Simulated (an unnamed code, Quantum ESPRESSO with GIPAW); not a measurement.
# Solid-state NMR of BeTe by GIPAW

Aim: the magnetic shielding of every site in BeTe.

Program: Quantum ESPRESSO with GIPAW 8.0dev (patched build). Level of theory: DFT, PBEsol, plane-wave PAW (pslibrary 1.0.0 recipes), scalar-relativistic, GIPAW; a patched development version of the program. Results are calculated unless marked as measured.

## 1. The starting structure

Symmetry: F-43m, No. 216, cubic system. Conventional cell: a = 5.540 Å, b = 5.540 Å, c = 5.540 Å, α = 90.00°, β = 90.00°, γ = 90.00°. Nearest to Te lie 4 Be at 2.40 Å. Be has 4 Te at 2.40 Å nearest. Farther neighbours and most contacts between anions are not listed.

The cell is an entry of the Crystallography Open Database; it need not be the form that is stable at ambient conditions.

A relaxation of the atoms beforehand (Quantum ESPRESSO with GIPAW) moved none by more than 0.003 Å.

## 2. The SCF step

GIPAW is a response on top of the ground state, so the wavefunctions come first. Their errors pass straight into the induced current, hence the tight threshold. No empty states are asked for: the response is solved without them. The mesh has a spacing of 0.18 Å⁻¹ at most. The PAW files were made with ld1.x from the pslibrary 1.0.0 recipes, with GIPAW reconstruction switched on.

The input, scf.in:

```
&control
  calculation = 'scf'
  prefix = 'x'
  outdir = './tmp/'
  pseudo_dir = './'
/
&system
  ibrav = 0
  nat = 2
  ntyp = 2
  ecutwfc = 55
  ecutrho = 330
  nbnd = 4
/
&electrons
  conv_thr = 1.0d-10
  mixing_beta = 0.7
  electron_maxstep = 100
/
ATOMIC_SPECIES
  Te 127.600 Te.pbesol-n-kjpaw_psl.1.0.0-gipaw.UPF
  Be 9.012 Be.pbesol-n-kjpaw_psl.1.0.0-gipaw.UPF
CELL_PARAMETERS angstrom
  0.00000000 2.77000000 2.77000000
  2.77000000 0.00000000 2.77000000
  2.77000000 2.77000000 0.00000000
ATOMIC_POSITIONS crystal
  Te 0.75000000 0.75000000 0.75000000
  Be 0.00000000 0.00000000 0.00000000
K_POINTS automatic
  11 11 11 0 0 0
```

Command:

```sh
$ mpirun -np 4 pw.x -nk 4 -in scf.in > scf.out
```

The program printed:

```text
[...]
as large as its charge; the limit is 4.5
     Functions over the limit replaced by smooth ones with the moment of the charge, as mend_augmentation asks: 2
     This moves results (see INPUT_PW). Waves and levels in the save fit builds from 8.0dev_s219 on
     using ibrav=0 with symmetry is DISCOURAGED, use correct ibrav instead

     bravais-lattice index     =            0
     lattice parameter (alat)  =       7.4028  a.u.
     unit-cell volume          =     286.8573 (a.u.)^3
     number of atoms/cell      =            2
     number of atomic types    =            2
     number of electrons       =         8.00
     number of Kohn-Sham states=            4
     kinetic-energy cutoff     =      55.0000  Ry
     charge density cutoff     =     330.0000  Ry
     scf convergence threshold =      1.0E-10
     mixing beta               =       0.7000
     number of iterations used =            8  plain     mixing
     Exchange-correlation= SLA-PW-PSX-PSC
                           (   1   4  10   8   0   0   0)
[...]
Te                6.00   127.60000     Te( 1.00)
     Be                2.00     9.01200     Be( 1.00)

     24 Sym. Ops. (no inversion) found
[...]
number of k points=    56
[...]
Dense  grid:    29123 G-vectors     FFT dimensions: (  45,  45,  45)

     Smooth grid:    15665 G-vectors     FFT dimensions: (  36,  36,  36)

     Initial potential from superposition of free atoms

     starting charge       7.9996, renormalised to       8.0000
     Starting wfcs are    8 randomized atomic wfcs

     Self-consistent Calculation

     iteration #  1     ecut=    55.00 Ry     beta= 0.70
     Davidson diagonalization with overlap
     ethr =  1.00E-02,  avg # of iterations =  1.3

     Threshold (ethr) on eigenvalues was too large:
     Diagonalizing with lowered threshold

     Davidson diagonalization with overlap
     ethr =  2.51E-04,  avg # of iterations =  5.5

     total energy              =    -363.44896954 Ry
     estimated scf accuracy    <       0.03358960 Ry

     iteration #  2     ecut=    55.00 Ry     beta= 0.70
     Davidson diagonalization with overlap
     ethr =  4.20E-04,  avg # of iterations =  1.1

     total energy              =    -363.44988493 Ry
     estimated scf accuracy    <       0.00186372 Ry

     iteration #  3     ecut=    55.00 Ry     beta= 0.70
[...]
total energy              =    -363.45432889 Ry
     estimated scf accuracy    <       0.00105348 Ry

[...]
c_bands:  1 eigenvalues not converged
[...]
c_bands:  3 eigenvalues not converged
     c_bands:  3 eigenvalues not converged
[...]
c_bands: 10 eigenvalues not converged on the other pools
[...]
c_bands: 80 eigenvalues not converged on the other pools
[...]
c_bands: 90 eigenvalues not converged on the other pools
[...]
c_bands: 4 eigenvalues not converged on the other pools
[...]
c_bands: 105 eigenvalues not converged on the other pools
[...]
c_bands: 11 eigenvalues not converged on the other pools
[...]
c_bands:  2 eigenvalues not converged
     c_bands: 43 eigenvalues not converged on the other pools
[...]
c_bands:  1 eigenvalues not converged
[...]
total energy              =    -363.45235148 Ry
[...]
iteration # 38     ecut=    55.00 Ry     beta= 0.70
     Davidson diagonalization with overlap
     ethr =  6.54E-12,  avg # of iterations =  1.0

     total energy              =    -363.45235148 Ry
     estimated scf accuracy    <          2.7E-10 Ry

     iteration # 39     ecut=    55.00 Ry     beta= 0.70
     Davidson diagonalization with overlap
     ethr =  3.32E-12,  avg # of iterations =  2.0

     End of self-consistent calculation
     [one-electron energies left out]

!    total energy              =    -363.45235148 Ry
     total all-electron energy =    -13612.842230 Ry
     estimated scf accuracy    <          7.2E-11 Ry

     The total energy is the sum of the following terms:
     one-electron contribution =       5.79899181 Ry
     hartree contribution      =       1.27834159 Ry
     xc contribution           =     -18.15925602 Ry
     ewald contribution        =     -19.35613190 Ry
     one-center paw contrib.   =    -333.01429695 Ry

     convergence has been achieved in  39 iterations
[...]
JOB DONE.
```

The job ended after 23 s (4 MPI ranks of Arm Neoverse V2, shared host; peak memory 0.42 GiB).

It converged in 39 cycles to an estimated accuracy of 7e-11 Ry, on 56 irreducible k-points.

## 3. Shieldings

A uniform field breaks periodicity, so gipaw.x applies it as a wave of small q and takes the limit. It solves for the first-order states, builds the induced current and gets the field at each nucleus by Biot–Savart; the PAW spheres add what the smooth waves miss near the nuclei. pawproj makes the reconstruction use the PAW data sets' own projectors.

The input, nmr.in:

```
&inputgipaw
  job = 'nmr'
  prefix = 'x'
  tmp_dir = './tmp/'
  restart_mode = 'from_scratch'
  verbosity = 'low'
  q_gipaw = 0.01
  spline_ps = .true.
  conv_threshold = 1.0d-11
  use_nmr_macroscopic_shape = .false.
  pawproj(1) = .true.
  pawproj(2) = .true.
/
```

Command:

```sh
$ mpirun -np 4 gipaw.x -in nmr.in > nmr.out
```

The program printed:

```text
[banner, memory and clock lines left out]
[a note of our patched build left out]

     Parallelizing q-star over 1 images

     IMPORTANT: XC functional enforced from input :
     Exchange-correlation= PBESOL
                           (   1   4  10   8   0   0   0)
     Any further DFT definition will be discarded
     Please, verify this is what you really want

     In Te.pbesol-n-kjpaw_psl.1.0.0-gipaw.UPF the largest augmentation function (projectors 2 and 3, L = 1) is 8.4 times
     as large as its charge; the limit is 4.5
     Functions over the limit replaced by smooth ones with the moment of the charge, as in the saved run: 2

[...]
alpha_pv=     25.3366 eV

     spline_ps is .false., expect some extrapolation errors

     q-space interpolation up to    66.00 Rydberg

     GIPAW job: nmr
     NMR macroscopic correction: no
[...]
Computing the magnetic susceptibility     isolve=0    ethr=  0.1000E-10
     Starting from scratch
     k-point #    1 of    56      pool #  1    cpu time:       0.5
[...]
End of magnetic susceptibility calculation

     f-sum rule (1st term):
            -8.8015         -0.0000         -0.0000
            -0.0000         -8.8015         -0.0000
            -0.0000         -0.0000         -8.8015

     f-sum rule (2nd term):
            -0.1707         -0.0000         -0.0000
            -0.0000         -0.1707          0.0000
            -0.0000         -0.0000         -0.1707

     f-sum rule (should be    -8.9689):
            -8.9722         -0.0000         -0.0000
            -0.0000         -8.9722         -0.0000
            -0.0000         -0.0000         -8.9722

[... susceptibilities left out ...]
     Contributions to the NMR chemical shifts: -------------------------------

     Macroscopic shape contribution in ppm:                    0.00
             0.0000          0.0000          0.0000
             0.0000          0.0000          0.0000
             0.0000          0.0000          0.0000

     Core contribution in ppm:

     Atom  1  Te  pos: (  1.060660  1.060660  1.060660)  core sigma:        5552.72
     Atom  2  Be  pos: (  0.000000  0.000000  0.000000)  core sigma:         129.56

     Bare contribution in ppm:

     Atom  1  Te  pos: (  1.060660  1.060660  1.060660)  bare sigma:          35.05
[...]
Atom  2  Be  pos: (  0.000000  0.000000  0.000000)  bare sigma:         -26.75
[...]
Diamagnetic contribution in ppm:

     Atom  1  Te  pos: (  1.060660  1.060660  1.060660)  dia sigma:         -11.01
[...]
Atom  2  Be  pos: (  0.000000  0.000000  0.000000)  dia sigma:           0.93
[...]
Paramagnetic contribution in ppm:

     Atom  1  Te  pos: (  1.060660  1.060660  1.060660)  para sigma:       -2592.22
[...]
Atom  2  Be  pos: (  0.000000  0.000000  0.000000)  para sigma:         -12.78
[...]
Paramagnetic US occ-occ contribution in ppm:

     Atom  1  Te  pos: (  1.060660  1.060660  1.060660)  para_oo sigma:          -3.92
[...]
Atom  2  Be  pos: (  0.000000  0.000000  0.000000)  para_oo sigma:          -0.11
[...]
Paramagnetic US L_R Q_R contribution in ppm:

     Atom  1  Te  pos: (  1.060660  1.060660  1.060660)  para_lq sigma:         759.60
[...]
Atom  2  Be  pos: (  0.000000  0.000000  0.000000)  para_lq sigma:          -2.40
[...]
Total NMR chemical shifts in ppm: ---------------------------------------
     (adopting the Simpson convention for anisotropy and asymmetry)-----------

     Atom  1  Te  pos: (  1.060660  1.060660  1.060660)  Total sigma:        3740.23
          3740.2283          0.0000          0.0000
            -0.0000       3740.2283          0.0000
             0.0000          0.0000       3740.2283

     Te      1    anisotropy:      0.00    eta:    0.0000
[...]
Atom  2  Be  pos: (  0.000000  0.000000  0.000000)  Total sigma:          88.45
            88.4479         -0.0000          0.0000
            -0.0000         88.4479         -0.0000
            -0.0000         -0.0000         88.4479

     Be      2    anisotropy:      0.00    eta:    0.0000
[...]
```

Run time: 48 s. Hardware: 4 MPI ranks; peak memory 0.28 GiB.

The f-sum rule is met to 0.0033 of 9.0 (0.04 %). Converged shieldings require that this miss be small, but a small miss does not prove them. This build smooths some augmentation functions of the files as it reads them, which, it says, moves results; by how much was not measured here.

From the symmetric part of each tensor, with principal values σ11 ≤ σ22 ≤ σ33: σ_iso is their mean, the span is σ33 − σ11 and the skew 3(σ_iso − σ22)/span. (gipaw.x prints an anisotropy in another convention.)

| site | atom no. | atoms in cell | σ_iso (ppm) | span (ppm) | skew |
| --- | --- | --- | --- | --- | --- |
| Te | 1 | 1 | 3740 | 0 | - |
| Be | 2 | 1 | 88.45 | 0.00 | - |

The macroscopic shape term is switched off. For a spherical sample the valence susceptibility of this run would add about 7 ppm to every site, a rough estimate, since the susceptibility converges slowly and lacks part of the PAW terms. Differences within the crystal don't depend on it, but shieldings of different compounds can't be compared to better than a few ppm without it.

Te and Be sit on cubic site symmetry, where the tensor must be isotropic.

How the isotropic values are made up (ppm). The core part is that of the free atom's core; bare is the current of the smooth valence states; the last two are what the PAW spheres add to the diamagnetic and the paramagnetic current:

| site | core | bare | reconstruction, dia | reconstruction, para |
| --- | --- | --- | --- | --- |
| Te | 5552.7 | 35.1 | -11.0 | -1836.5 |
| Be | 129.6 | -26.8 | 0.9 | -15.3 |

The quadrupolar nuclei (9Be) sit on sites where the field gradient vanishes by symmetry, so they have no quadrupolar coupling.

## 4. NMR parameters by site

Covalently bonded atoms count as neighbours within 1.18 times the sum of their radii. Otherwise a cation's neighbours lie within 1.2 times its shortest bond (1.3 for large cations, each anion's radius taken off where they differ), and an anion's are the cations that count it.

| site | atom no. | atoms in cell | surroundings | bonds (Å) | σ_iso (ppm) |
| --- | --- | --- | --- | --- | --- |
| Te | 1 | 1 | bound to Be4 | 2.399 | 3740 |
| Be | 2 | 1 | BeTe4 | 2.399 | 88.45 |

## 5. Cost against result

Each row names what was changed: another mesh tests the sampling of the zone; another functional shows how far the paramagnetic term hangs on the exchange-correlation form; another cutoff tests the basis.

Changes of σ_iso (ppm) against the run above (PBEsol, cutoffs 55 and 330 Ry, mesh 11×11×11, 4.6 min). Times are CPU times of pw.x and gipaw.x together, on 4 MPI ranks of Arm Neoverse V2, shared host; on a shared host they are rough.

| run | CPU time | f-sum miss | Te | Be |
| --- | --- | --- | --- | --- |
| mesh 14×14×14 | 7.7 min | 3.0e-4 | +5.1 | +0.11 |
| LDA | 4 min | 0.0031 | -46.0 | -2.88 |
| cutoffs 70 and 420 Ry | 5.4 min | 0.0032 | +0.0 | -0.03 |
| PBE | 3.9 min | 0.0030 | +25.5 | -0.04 |
| cutoffs 45 and 270 Ry | 2.4 min | 0.0033 | -0.0 | +0.01 |

The largest move is -46.0 ppm, on Te, from LDA.

## 6. Results

```json
{
 "125Te shielding without shape term": "3740 ppm",
 "9Be shielding without shape term": "88.45 ppm"
}
```

In words: 125Te has one site (bound to Be4), with isotropic shielding 3740 ppm (shape term left out). A shift needs a reference, δ = σ_ref − σ, fixed on measured compounds; for 125Te of this kind at this level too few were at hand, or they scattered too widely about a line, so none is given. Going to mesh 14×14×14 changes no isotropic shielding by more than 5.2 ppm, a first measure of the error left in that respect. Going to cutoffs 70 and 420 Ry changes no isotropic shielding by more than 0.04 ppm, so the main run is converged in that respect. The cheaper run with cutoffs 45 and 270 Ry takes about 50 % of the time and is off by 0.020 ppm on Te. The largest change with the functional is 46.0 ppm in absolute shielding; part of that drops out once each functional has its own reference line. Spin-orbit coupling is missing, which matters for Te. The scalar-relativistic files are used with non-relativistic response operators, which weighs most on the heavy atoms' own shieldings. This build of gipaw.x prints that it is not audited and that its numbers are no references by themselves. It also reports spline_ps as false although the input sets it; why was not traced. pw.x warned of eigenvalues not converged in some cycles of 6 ground-state runs, which then met the threshold.

[Banner, clock, file and message-heading lines were taken out of the pw.x and gipaw.x logs.]

[Logs are printed without paths, hosts, clocks, repeated set-up lines and the standing remarks that a program may print on its own settings, such as how far it seeks lower states.]

[Hosts, paths, dates, database ids (printed as entryN), source tags and the programs' standing remarks are cut or masked in the printed files.]

[Where no reference line passes its bar on scatter, no shift is given, so a measured shift of this compound may stand uncompared.]
